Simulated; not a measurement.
**V_P (0) in a 54-atom cell of BP (F-43m)**

How does the lattice of BP (F-43m) respond to V_P at charge 0, and which states lie at the filling edge? The model is a cell of 54 host atoms with 1 P taken out.

Program: an electronic-structure code. Level of theory: plane-wave PAW DFT, r2SCAN; relaxation and single points of a defect supercell. Results are calculated unless marked as measured.

**1. Starting point**

The cell holds 53 atoms: 27 B and 26 P. Cell: a = 9.479 Å, b = 9.479 Å, c = 9.479 Å, α = 60.0°, β = 60.0°, γ = 60.0°. It derives from BP (space group F-43m). Nearest the centre at fractional (0.250, 0.583, 0.583): B34 at 1.93 Å, B28 at 1.93 Å, B16 at 1.93 Å, B32 at 1.93 Å, P15 at 3.16 Å, P25 at 3.16 Å, P21 at 3.16 Å, P6 at 3.16 Å.

Screening for the image-charge correction: ε∞ = 9.31, ε0 = 9.42, computed on the host (DFPT, PBEsol, on the r2SCAN cell), and a cell off the functional's own equilibrium shifts the ionic part.

The relaxed host is scaled by −1.5 % along all axes; the dielectric constants are those of the unstrained host.

The cell's shortest repeat is 9.5 Å.

The run is spin-polarised, with the moment locked to 1 μB.

**2. Geometry, r2SCAN**

Each atom starts 0.05 Å or so off its site in a random direction: a symmetric start keeps its symmetry, and would miss off-centre moves and Jahn–Teller distortions. Forces are taken on a 2×2×2 shifted mesh. The electron count is odd, so at least one spin is unpaired; this run locks the moment at 1 μB.

q0_M1.relax/input.yaml reads:

```yaml
crystal:
  lattice:
    - [0.0, 6.70248788, 6.70248788]
    - [6.70248788, 0.0, 6.70248788]
    - [6.70248788, 6.70248788, 0.0]
  atoms:
    - { symbol: B, position: [0.0, 0.0, 0.0] }
    - { symbol: P, position: [0.25, 0.25, 0.25] }
    - { symbol: B, position: [0.0, 0.0, 0.33333333] }
    - { symbol: P, position: [0.25, 0.25, 0.58333333] }
    - { symbol: B, position: [0.0, 0.0, 0.66666667] }
    - { symbol: P, position: [0.25, 0.25, 0.91666667] }
    - { symbol: B, position: [0.0, 0.33333333, 0.0] }
    - { symbol: P, position: [0.25, 0.58333333, 0.25] }
    - { symbol: B, position: [0.0, 0.33333333, 0.33333333] }
    - { symbol: B, position: [0.0, 0.33333333, 0.66666667] }
    - { symbol: P, position: [0.25, 0.58333333, 0.91666667] }
    - { symbol: B, position: [0.0, 0.66666667, 0.0] }
    - { symbol: P, position: [0.25, 0.91666667, 0.25] }
    - { symbol: B, position: [0.0, 0.66666667, 0.33333333] }
    - { symbol: P, position: [0.25, 0.91666667, 0.58333333] }
    - { symbol: B, position: [0.0, 0.66666667, 0.66666667] }
    - { symbol: P, position: [0.25, 0.91666667, 0.91666667] }
    - { symbol: B, position: [0.33333333, 0.0, 0.0] }
    - { symbol: P, position: [0.58333333, 0.25, 0.25] }
    - { symbol: B, position: [0.33333333, 0.0, 0.33333333] }
    - { symbol: P, position: [0.58333333, 0.25, 0.58333333] }
    - { symbol: B, position: [0.33333333, 0.0, 0.66666667] }
    - { symbol: P, position: [0.58333333, 0.25, 0.91666667] }
    - { symbol: B, position: [0.33333333, 0.33333333, 0.0] }
    - { symbol: P, position: [0.58333333, 0.58333333, 0.25] }
    - { symbol: B, position: [0.33333333, 0.33333333, 0.33333333] }
    - { symbol: P, position: [0.58333333, 0.58333333, 0.58333333] }
    - { symbol: B, position: [0.33333333, 0.33333333, 0.66666667] }
    - { symbol: P, position: [0.58333333, 0.58333333, 0.91666667] }
    - { symbol: B, position: [0.33333333, 0.66666667, 0.0] }
    - { symbol: P, position: [0.58333333, 0.91666667, 0.25] }
    - { symbol: B, position: [0.33333333, 0.66666667, 0.33333333] }
    - { symbol: P, position: [0.58333333, 0.91666667, 0.58333333] }
    - { symbol: B, position: [0.33333333, 0.66666667, 0.66666667] }
    - { symbol: P, position: [0.58333333, 0.91666667, 0.91666667] }
    - { symbol: B, position: [0.66666667, 0.0, 0.0] }
    - { symbol: P, position: [0.91666667, 0.25, 0.25] }
    - { symbol: B, position: [0.66666667, 0.0, 0.33333333] }
    - { symbol: P, position: [0.91666667, 0.25, 0.58333333] }
    - { symbol: B, position: [0.66666667, 0.0, 0.66666667] }
    - { symbol: P, position: [0.91666667, 0.25, 0.91666667] }
    - { symbol: B, position: [0.66666667, 0.33333333, 0.0] }
    - { symbol: P, position: [0.91666667, 0.58333333, 0.25] }
    - { symbol: B, position: [0.66666667, 0.33333333, 0.33333333] }
    - { symbol: P, position: [0.91666667, 0.58333333, 0.58333333] }
    - { symbol: B, position: [0.66666667, 0.33333333, 0.66666667] }
    - { symbol: P, position: [0.91666667, 0.58333333, 0.91666667] }
    - { symbol: B, position: [0.66666667, 0.66666667, 0.0] }
    - { symbol: P, position: [0.91666667, 0.91666667, 0.25] }
    - { symbol: B, position: [0.66666667, 0.66666667, 0.33333333] }
    - { symbol: P, position: [0.91666667, 0.91666667, 0.58333333] }
    - { symbol: B, position: [0.66666667, 0.66666667, 0.66666667] }
    - { symbol: P, position: [0.91666667, 0.91666667, 0.91666667] }
  host:
    repeats: [3, 3, 3]
    atoms:
      - { symbol: B, position: [0.0, 0.0, 0.0] }
      - { symbol: P, position: [0.75, 0.75, 0.75] }
basis:
  ecutwfc: 500
  xc_grid: 2
hamiltonian:
  xc: r2scan
  pseudopotentials: { kind: paw, paw: { folder: soft_1 } }
kpoints:
  mp_grid: { grid: [2, 2, 2], shift: [0.5, 0.5, 0.5] }
magnetization:
  spin_polarized: true
  initial_magnetization: 1
  spin_locking: { lock_magnetization: hard }
scf:
  occupations: { method: fixed }
  max_iter: 60
output:
  forces: true
  charged_corrections:
    epsilon: 9.31
    static_epsilon: 9.42
    defect_position: [0.25, 0.583333, 0.583333]
relax:
  f_tol: 0.02
  max_steps: 80
  random_displacement: { amplitude: 0.05, seed: 742 }
checkpoint:
  write: "../q0_M1.relax.run"
  compress: false
  write_wavefunctions: true
  write_every: 100000
```

Command:

```console
$ dft run input.yaml --threads 4 --pin off --max-ram 7536MiB --backend cpu --events-out ev --progress --plain --runs-dir out
```

Numbers of over 12 decimals in the logs are rounded to 6 here.

What it wrote:

```text
[... repeated set-up lines and file paths are left out, and long positions are rounded to six places ...]
Warning: This run holds its total moment fixed (magnetization.spin_locking.lock_magnetization: hard) and mixes its density by anderson or broyden (scf.mixing.algorithm, typed or taken by auto). [...]
Engine: dft, aarch64-unknown-linux-gnu
Pseudopotentials: kind: paw
Pseudopotential: B, paw, valence charge 3, recommended cutoff 500 eV (meta_gga), soft_1/B.paw
Pseudopotential: P, paw, valence charge 5, recommended cutoff 500 eV (meta_gga), soft_1/P.paw
Functional definition: r2SCAN
  parameter k0 = 0.174
  parameter k1 = 0.065
  parameter a1 = 4.9479
  exchange = r2scan_x(k0 = k0, k1 = k1, a1 = a1)
  correlation = r2scan_c
Crystal: 53 atoms, lattice volume = 602.196 Å³
Basis set: ecut = 500 eV, 15353 PW (Γ), exchange–correlation on 144×144×144 points (8 copies of the dense FFT grid, shifted against one another)
Bands: 159, of which v1, the nominal top of the filled ones, is band 106 counted from 1 (105 counted from 0)
Symmetry: 1 space group operations
k-points: 4 of 8 (time reversal used)
Non-local potential: B, projectors of the file, l = 0: 2, l = 1: 2, l = 2: 1
Non-local potential: P, projectors of the file, l = 0: 2, l = 1: 2, l = 2: 1
PAW form: soft (Blöchl's): semilocal exchange-correlation on the pseudo side does not see the compensation charge
PAW frozen core: B, regenerated for the run's functional (the file was generated under x = pbe(κ = 0.804, μ = 0.219515), c = pbe(β = 0.066725))
PAW frozen core: P, regenerated for the run's functional (the file was generated under x = pbe(κ = 0.804, μ = 0.219515), c = pbe(β = 0.066725))
PAW one-centre angular grid: B, 302 points (default); XC on 223 of its mesh's 2233 points in the sphere
PAW one-centre angular grid: P, 302 points (default); XC on 160 Gauss nodes
Initial density: superposition of atomic densities (chi_scale 0.1, normalization cell)
Starting moments: Σ|m| = 1 μB on 53 of 53 sites
Initial wavefunctions: pseudopotential atomic-orbital guess
Functional: x = r2scan, c = r2scan; τ floored in thin density (d = 2e-4 eV/Å³)
SCF iter   1: F=—  HF=-23993.492587 eV  |F-HF|=—  |Δ(HF+E_count)|=         —  Δρ=4.51e-2 (↑4.49e-2 ↓4.51e-2)  dr2=5.09e1  dr2_τ=1.53e0  dr2_m=3.69e-2  M=1.000 μB ∫|m|=1.004 μB  β_m=1.20  ethr=3.10e-3  ⟨swp⟩=5.0  Hψ=4558  notcnv=0  defer=398
preconditioner: auto → Resta (q_TF=auto, 2.291 Å⁻¹)  ε∞=4.5  [insulator: Δε(μ)=0.139 eV  Ē_g=11.833 eV  n_scr=112 (ndim 8)  ℏωp=22.0 eV  f_vac=0.000  ε∞_Penn≈4.5]
spin=Collinear: Resta preconditioning applied to the charge; magnetization (m = ρ↑ − ρ↓) channel mixes plain (no charge-response kernel on spin).
SCF iter   2: F=—  HF=-23986.888252 eV  |F-HF|=—  |Δ(HF+E_count)|=    6.60e0  Δρ=3.12e-2 (↑3.11e-2 ↓3.12e-2)  dr2=2.33e1  dr2_τ=5.14e-2  dr2_m=1.15e-3  M=1.000 μB ∫|m|=1.107 μB  β_m=1.20  ethr=3.10e-3  ⟨swp⟩=2.4  Hψ=2173  notcnv=0  defer=398  κ⁻¹=1.0e0(r=1)
SCF iter   3: F=—  HF=-23983.190849 eV  |F-HF|=—  |Δ(HF+E_count)|=    3.70e0  Δρ=1.06e-2 (↑1.06e-2 ↓1.05e-2)  dr2=2.47e0  dr2_τ=1.00e-2  dr2_m=9.11e-4  M=1.000 μB ∫|m|=1.207 μB  β_m=1.20  ethr=3.10e-3  ⟨swp⟩=2.2  Hψ=1780  notcnv=0  defer=400  κ⁻¹=6.5e-2(r=2)
SCF iter   4: F=—  HF=-23983.103412 eV  |F-HF|=—  |Δ(HF+E_count)|=   8.74e-2  Δρ=5.09e-3 (↑5.09e-3 ↓5.07e-3)  dr2=6.39e-1  dr2_τ=1.89e-3  dr2_m=1.07e-4  M=1.000 μB ∫|m|=1.192 μB  β_m=1.20  ethr=1.17e-3  ⟨swp⟩=3.0  Hψ=1757  notcnv=0  defer=411  κ⁻¹=6.2e-3(r=3)
SCF iter   5: F=—  HF=-23983.076736 eV  |F-HF|=—  |Δ(HF+E_count)|=   2.67e-2  Δρ=9.86e-4 (↑9.86e-4 ↓9.69e-4)  dr2=1.42e-2  dr2_τ=4.13e-4  dr2_m=2.69e-4  M=1.000 μB ∫|m|=1.162 μB  β_m=1.20  ethr=3.03e-4  ⟨swp⟩=3.1  Hψ=1759  notcnv=0  defer=412  κ⁻¹=1.2e-4(r=4)
SCF iter   6: F=—  HF=-23983.082100 eV  |F-HF|=—  |Δ(HF+E_count)|=   5.36e-3  Δρ=6.70e-4 (↑6.70e-4 ↓6.63e-4)  dr2=5.75e-3  dr2_τ=1.54e-4  dr2_m=2.07e-5  M=1.000 μB ∫|m|=1.184 μB  β_m=1.20  ethr=6.73e-6  ⟨swp⟩=3.4  Hψ=1723  notcnv=0  defer=412  κ⁻¹=8.3e-5(r=5)
SCF iter   7: F=—  HF=-23983.084837 eV  |F-HF|=—  |Δ(HF+E_count)|=   2.74e-3  Δρ=2.22e-4 (↑1.99e-4 ↓2.22e-4)  dr2=5.99e-4  dr2_τ=1.05e-5  dr2_m=3.15e-5  M=1.000 μB ∫|m|=1.194 μB  β_m=1.20  ethr=2.72e-6  ⟨swp⟩=2.1  Hψ=1770  notcnv=0  defer=412  κ⁻¹=1.3e-5(r=6)
SCF iter   8: F=—  HF=-23983.085306 eV  |F-HF|=—  |Δ(HF+E_count)|=   4.69e-4  Δρ=9.48e-5 (↑9.48e-5 ↓9.45e-5)  dr2=1.60e-4  dr2_τ=1.22e-6  dr2_m=1.24e-6  M=1.000 μB ∫|m|=1.185 μB  β_m=1.20  ethr=2.84e-7  ⟨swp⟩=2.6  Hψ=1671  notcnv=0  defer=412  κ⁻¹=4.8e-6(r=7)
SCF iter   9: F=—  HF=-23983.085377 eV  |F-HF|=—  |Δ(HF+E_count)|=   7.01e-5  Δρ=2.57e-5 (↑2.25e-5 ↓2.57e-5)  dr2=9.66e-6  dr2_τ=2.27e-7  dr2_m=6.74e-7  M=1.000 μB ∫|m|=1.182 μB  β_m=1.20  ethr=4.74e-9  ⟨swp⟩=3.9  Hψ=4574  notcnv=0  κ⁻¹=4.7e-7(r=8)
SCF iter  10: F=—  HF=-23983.085382 eV  |F-HF|=—  |Δ(HF+E_count)|=   5.03e-6  Δρ=1.21e-5 (↑1.07e-5 ↓1.21e-5)  dr2=2.61e-6  dr2_τ=1.16e-7  dr2_m=3.28e-8  M=1.000 μB ∫|m|=1.183 μB  β_m=1.20  ethr=4.58e-9  ⟨swp⟩=4.9  Hψ=3217  notcnv=0  κ⁻¹=8.1e-8(r=8)
SCF iter  11: F=-23983.085381 eV  HF=-23983.085381 eV  |F-HF|=4.23e-8  |Δ(HF+E_count)|=   8.75e-7  Δρ=6.09e-6 (↑6.09e-6 ↓5.25e-6)  dr2=6.82e-7  dr2_τ=2.64e-8  dr2_m=1.23e-8  M=1.000 μB ∫|m|=1.184 μB  ethr=1.24e-9  ⟨swp⟩=4.0  Hψ=2848  notcnv=0
SCF 1 converged in 11 iterations: F = -23983.085381 eV  dr2 = 6.82e-7
  greatest PAW one-centre occupation: 0.768 electrons in one spin orbital (limit 2), on the P atom at site 10 (counted from 0), in its partial waves of l = 0
relax step   1: F+E_penalty+E_count = -23983.08538070 eV  Δ(F+E_penalty+E_count) = +0.000e0 eV  max|allowed force component| = 2.443e0 eV/Å  Δτ_max = 0.0000 Å  (11 SCF iters, dr2 threshold 1.00e-5 eV, accepted)
[... the SCF cycles and remarks between the steps are left out from here to the last step ...]
relax step   2: F+E_penalty+E_count = -23984.69989235 eV  Δ(F+E_penalty+E_count) = -1.615e0 eV  max|allowed force component| = 1.049e0 eV/Å  Δτ_max = 0.0749 Å  (8 SCF iters, dr2 threshold 1.00e-4 eV, accepted)
relax step   3: F+E_penalty+E_count = -23985.00989225 eV  Δ(F+E_penalty+E_count) = -3.100e-1 eV  max|allowed force component| = 2.221e-1 eV/Å  Δτ_max = 0.1669 Å  (8 SCF iters, dr2 threshold 6.88e-5 eV, accepted)
relax step   4: F+E_penalty+E_count = -23985.08848658 eV  Δ(F+E_penalty+E_count) = -7.859e-2 eV  max|allowed force component| = 4.130e-2 eV/Å  Δτ_max = 0.0873 Å  (9 SCF iters, dr2 threshold 3.08e-6 eV, accepted)
SCF iter   1: F=—  HF=-23985.089579 eV  |F-HF|=—  |Δ(HF+E_count)|=         —  Δρ=2.09e-4 (↑1.88e-4 ↓2.09e-4)  dr2=1.22e-3  dr2_τ=9.93e-5  dr2_m=1.23e-5  M=1.000 μB ∫|m|=1.179 μB  β_m=1.20  ethr=4.42e-6  ⟨swp⟩=5.9  Hψ=2573  notcnv=0  defer=411
SCF iter   2: F=—  HF=-23985.089789 eV  |F-HF|=—  |Δ(HF+E_count)|=   2.10e-4  Δρ=1.37e-4 (↑1.37e-4 ↓1.33e-4)  dr2=5.11e-4  dr2_τ=5.82e-7  dr2_m=6.74e-7  M=1.000 μB ∫|m|=1.179 μB  β_m=1.20  ethr=5.80e-7  ⟨swp⟩=2.4  Hψ=1655  notcnv=0  defer=411  κ⁻¹=1.0e0(r=1)
SCF iter   3: F=—  HF=-23985.089695 eV  |F-HF|=—  |Δ(HF+E_count)|=   9.42e-5  Δρ=5.69e-5 (↑5.62e-5 ↓5.69e-5)  dr2=6.08e-5  dr2_τ=1.70e-7  dr2_m=3.19e-7  M=1.000 μB ∫|m|=1.178 μB  β_m=1.20  ethr=2.42e-7  ⟨swp⟩=2.1  Hψ=1391  notcnv=0  defer=411  κ⁻¹=1.3e-1(r=2)
SCF iter   4: F=—  HF=-23985.089501 eV  |F-HF|=—  |Δ(HF+E_count)|=   1.93e-4  Δρ=2.38e-5 (↑2.38e-5 ↓2.36e-5)  dr2=1.19e-5  dr2_τ=2.89e-8  dr2_m=7.07e-8  M=1.000 μB ∫|m|=1.178 μB  β_m=1.20  ethr=2.88e-8  ⟨swp⟩=2.5  Hψ=1711  notcnv=0  defer=411  κ⁻¹=7.1e-3(r=3)
SCF iter   5: F=—  HF=-23985.089502 eV  |F-HF|=—  |Δ(HF+E_count)|=   3.25e-7  Δρ=8.46e-6 (↑6.50e-6 ↓8.46e-6)  dr2=9.60e-7  dr2_τ=8.18e-9  dr2_m=6.76e-8  M=1.000 μB ∫|m|=1.178 μB  β_m=1.20  ethr=5.63e-9  ⟨swp⟩=3.0  Hψ=1602  notcnv=0  defer=411  κ⁻¹=1.4e-3(r=4)
SCF iter   6: F=—  HF=-23985.089502 eV  |F-HF|=—  |Δ(HF+E_count)|=   6.85e-7  Δρ=4.13e-6 (↑3.32e-6 ↓4.13e-6)  dr2=3.25e-7  dr2_τ=8.70e-10  dr2_m=8.44e-9  M=1.000 μB ∫|m|=1.178 μB  β_m=1.20  ethr=4.55e-10  ⟨swp⟩=2.9  Hψ=1608  notcnv=0  defer=411  κ⁻¹=2.6e-4(r=5)
SCF iter   7: F=—  HF=-23985.089502 eV  |F-HF|=—  |Δ(HF+E_count)|=   1.58e-7  Δρ=1.87e-6 (↑1.87e-6 ↓1.47e-6)  dr2=5.85e-8  dr2_τ=2.56e-10  dr2_m=2.64e-9  M=1.000 μB ∫|m|=1.178 μB  β_m=1.20  ethr=4.74e-11  ⟨swp⟩=3.0  Hψ=3948  notcnv=0  κ⁻¹=5.1e-5(r=6)
SCF iter   8: F=—  HF=-23985.089502 eV  |F-HF|=—  |Δ(HF+E_count)|=   3.85e-8  Δρ=6.61e-7 (↑6.61e-7 ↓6.03e-7)  dr2=8.62e-9  dr2_τ=5.80e-11  dr2_m=2.55e-10  M=1.000 μB ∫|m|=1.178 μB  β_m=1.20  ethr=2.77e-11  ⟨swp⟩=4.5  Hψ=3005  notcnv=0  κ⁻¹=1.2e-5(r=7)
SCF iter   9: F=-23985.089502 eV  HF=-23985.089502 eV  |F-HF|=1.06e-9  |Δ(HF+E_count)|=   6.59e-9  Δρ=2.93e-7 (↑2.93e-7 ↓2.78e-7)  dr2=1.87e-9  dr2_τ=1.66e-11  dr2_m=1.47e-11  M=1.000 μB ∫|m|=1.178 μB  ethr=4.08e-12  ⟨swp⟩=3.5  Hψ=2594  notcnv=0
SCF 5 converged in 9 iterations: F = -23985.089502 eV  dr2 = 1.87e-9
relax step   5: F+E_penalty+E_count = -23985.08950248 eV  Δ(F+E_penalty+E_count) = -1.016e-3 eV  max|allowed force component| = 8.269e-3 eV/Å  Δτ_max = 0.0106 Å  (9 SCF iters, accepted)
NSCF: frozen V_eff on 4 k-points
the band table was solved once a step of the walk had ended and its energy, with any forces and stress, was formed, with the checks that follow a solve (8017 applications of the Hamiltonian). They found nothing against the state; [...]
iter 1 solved again at ethr=1.00e-12 eV; its pass at ethr=3.10e-3 eV (dr2=1.89e-9 eV) is discarded
SCF iter   1: F=—  HF=-23985.089502 eV  |F-HF|=—  |Δ(HF+E_count)|=         —  Δρ=2.93e-7 (↑2.93e-7 ↓2.79e-7)  dr2=1.87e-9  dr2_τ=1.66e-11  dr2_m=1.46e-11  M=1.000 μB ∫|m|=1.178 μB  β_m=1.20  ethr=1.00e-12  ⟨swp⟩=2.9  Hψ=4391  notcnv=0
SCF iter   2: F=-23985.089502 eV  HF=-23985.089502 eV  |F-HF|=7.31e-10  |Δ(HF+E_count)|=  5.68e-10  Δρ=2.15e-7 (↑2.15e-7 ↓2.15e-7)  dr2=1.06e-9  dr2_τ=8.24e-12  dr2_m=5.42e-13  M=1.000 μB ∫|m|=1.178 μB  ethr=1.00e-12  ⟨swp⟩=2.0  Hψ=1797  notcnv=0
SCF 6 converged in 2 iterations: F = -23985.089502 eV  dr2 = 1.06e-9
NSCF: frozen V_eff on 4 k-points
the band table was solved once a step of the walk had ended and its energy, with any forces and stress, was formed, with the checks that follow a solve (4771 applications of the Hamiltonian). They found nothing against the state; [...]
SCF converged after 2 iterations
Stability not checked: this state was not tested for a lower state beside it, because the mixer in use, unlike msr1, does not test its closes by its own steps (another_mixer; see scf.mixing.algorithm and scf.lower_state_search)
Magnetization: 1.0000 μB (106.0000 up, 105.0000 down)
Absolute magnetization: 1.1815 μB (∫|ρ↑−ρ↓|, with the PAW one-centre terms)
Spin contamination: 0.0175 ħ² per cell (⟨S²⟩ above its minimum at these occupations)
Per-site moments (μB) at R_I (Å): [(0.00200537, 0.798014), (-0.000747413, 0.797870), (0.00307229, 0.795838), [... 50 left out ...]
Free energy (F): -23985.089502 eV
Harris-Foulkes:  -23985.089502 eV  (|F-HF|=7.31e-10)
Internal energy: -23985.089502 eV  (E = F + TS)
E sigma→0 (E₀):  -23985.089502 eV
Fermi energy:    10.499369 (↑ 10.499369, ↓ 9.002238) eV
--- Per-component energies (eV) ---
  E_band       = 524.649847
  E_kinetic    = 3234.782931
  E_local      = -1736.382913  (includes V_loc(G=0)·N_el)
  E_nonlocal   = 1025.495416
  E_hartree    = 518.495995
  E_xc         = -2686.233417
  E_vxc        = -2896.901345  (∫ρ·V_xc dr)
  E_paw        = -16868.691071  (= ΣΔE_a)
  E_vpaw       = -270.935390  (= ΣTr[D̂ρ^β])
  E_aug_tail   = 0.000008  (compensation charges beyond the density's cutoff)
  E_vtau       = 131.599303  (kinetic-family band-sum trace: ∫τ·v_τ [+ j·A + Jᵃ·Aᵃ] dr)
  E_ewald      = -7469.696614
  E_core_change = -2.859838  (= ΣΔE_core)
  E_smearing   = -0.000000  (= −TS)
  E_closure    = 0.000000  (closes the sum)
  Σ components = -23985.089502   (vs F -23985.089502, Δ=0.00e0)
--- Forces (eV/Å), atoms counted from 1 ---
  atom   1  B     -0.00052520     0.00081826    -0.00062011
  atom   2  P     -0.00124176    -0.00094915    -0.00067630
  [... 3 atoms left out ...]
  atom   6  P     -0.00020887    -0.00063746    -0.00040537
  [... 4 atoms left out ...]
  atom  11  P     -0.00293814    -0.00306779    -0.00068588
  [... 1 atom left out ...]
  atom  13  P     -0.00093161    -0.00170230     0.00111883
  [... 1 atom left out ...]
  atom  15  P     -0.00362198     0.00012821    -0.00293811
  atom  16  B     -0.00360508    -0.00032189    -0.00077003
  [... 10 atoms left out ...]
  atom  27  P      0.00023625    -0.00277110    -0.00284627
  atom  28  B     -0.00068065    -0.00216398    -0.00070972
  [... 3 atoms left out ...]
  atom  32  B      0.00101065     0.00157014    -0.00304053
  [... 1 atom left out ...]
  atom  34  B      0.00747240     0.00738990     0.00828008
  [... 16 atoms left out ...]
  atom  51  P      0.00053792    -0.00204803    -0.00098455
  [... 2 atoms left out ...]
  max |Σ_I F_I| component: 5.14e-4 eV/Å
--- Band table (eV; the first three rows and the last of 8) ---
  k-point 0 ↑: bands = ["-7.0240", "-5.9675", "-5.3220", "-5.3220", [... 151 left out ...] "15.7584", "16.1979", "16.1979", "16.3940"]
  k-point 1 ↑: bands = ["-6.6761", "-6.3130", "-5.9559", "-5.6537", [... 151 left out ...] "15.9036", "16.0409", "16.0639", "16.2552"]
  [... further k-points left out ...]
--- Relaxed structure (5 steps of the walk, 5 accepted, 0 SCFs on fresh bases) ---
  F+E_penalty+E_count = -23985.08950248 eV   max|allowed force component| = 8.269e-3 eV/Å
  atoms:
    - { symbol: B, position: [-0.000239, -9.055607302488081e-5, 0.000155] }
    - { symbol: P, position: [0.249823, 0.249775, 0.250038] }
    [... 3 atoms left out ...]
    - { symbol: P, position: [0.249082, 0.253361, 0.914831] }
    [... 4 atoms left out ...]
    - { symbol: P, position: [0.249215, 0.582462, 0.915088] }
    [... 1 atom left out ...]
    - { symbol: P, position: [0.249082, 0.914579, 0.253610] }
    [... 1 atom left out ...]
    - { symbol: P, position: [0.249217, 0.914829, 0.582720] }
    - { symbol: B, position: [-0.011284, 0.670146, 0.670408] }
    [... 10 atoms left out ...]
    - { symbol: P, position: [0.581582, 0.582462, 0.582718] }
    - { symbol: B, position: [0.336896, 0.321990, 0.670397] }
    [... 3 atoms left out ...]
    - { symbol: B, position: [0.336921, 0.670163, 0.322161] }
    [... 1 atom left out ...]
    - { symbol: B, position: [0.337828, 0.671072, 0.671342] }
    [... 16 atoms left out ...]
    - { symbol: P, position: [0.920123, 0.914571, 0.582581] }
    [... 2 atoms left out ...]
```

It took 5.5 min on 4 threads of Arm Neoverse V2, shared host; peak memory 3.3 GiB.

Relaxation path:

```csv
step,energy less that of the first step (eV),largest force component (eV/Å)
1,0.0000,2.4433
2,-1.6145,1.0491
3,-1.9245,0.2221
4,-2.0031,0.0413
5,-2.0041,0.0083
```

The atoms that moved most (Å, from the sites as typed, ahead of the random displacement):

```csv
atom,dx,dy,dz,length
B34,0.061,0.061,0.061,0.106
B32,-0.051,-0.051,0.049,0.087
B16,0.049,-0.051,-0.051,0.087
B28,-0.051,0.049,-0.051,0.087
P51,-0.019,0.018,0.011,0.028
P47,-0.019,0.011,0.018,0.028
P6,0.011,-0.019,0.018,0.028
P13,0.011,0.018,-0.019,0.028
```

The largest force component ends at 0.0083 eV/Å, within the tolerance of 0.02 eV/Å. The energy fell by 2.00 eV, counted from the randomly displaced start.

The atoms nearest to the centre after the run:

```csv
atom,distance (Å)
B32,2.021
B16,2.022
B28,2.023
B34,2.040
P13,3.133
P25,3.133
P51,3.133
P21,3.134
P47,3.135
P6,3.135
P8,3.135
P15,3.136
P27,3.136
P45,3.136
P4,3.136
P11,3.137
```

(Part 1 of 2 ends here.)

[Logs are printed without paths, hosts, clocks, repeated set-up lines and the standing remarks that a program may print on its own settings, such as how far it seeks lower states.]

[Hosts, paths, dates, database ids (printed as entryN), source tags and the programs' standing remarks are cut or masked in the printed files.]

[A defect's name tells the site on which it was built; relaxed atoms can leave that site.]

[For some hosts the program warned that the k-mesh of the response run may be too coarse for force constants and the static dielectric constant; such warnings are not shown here.]
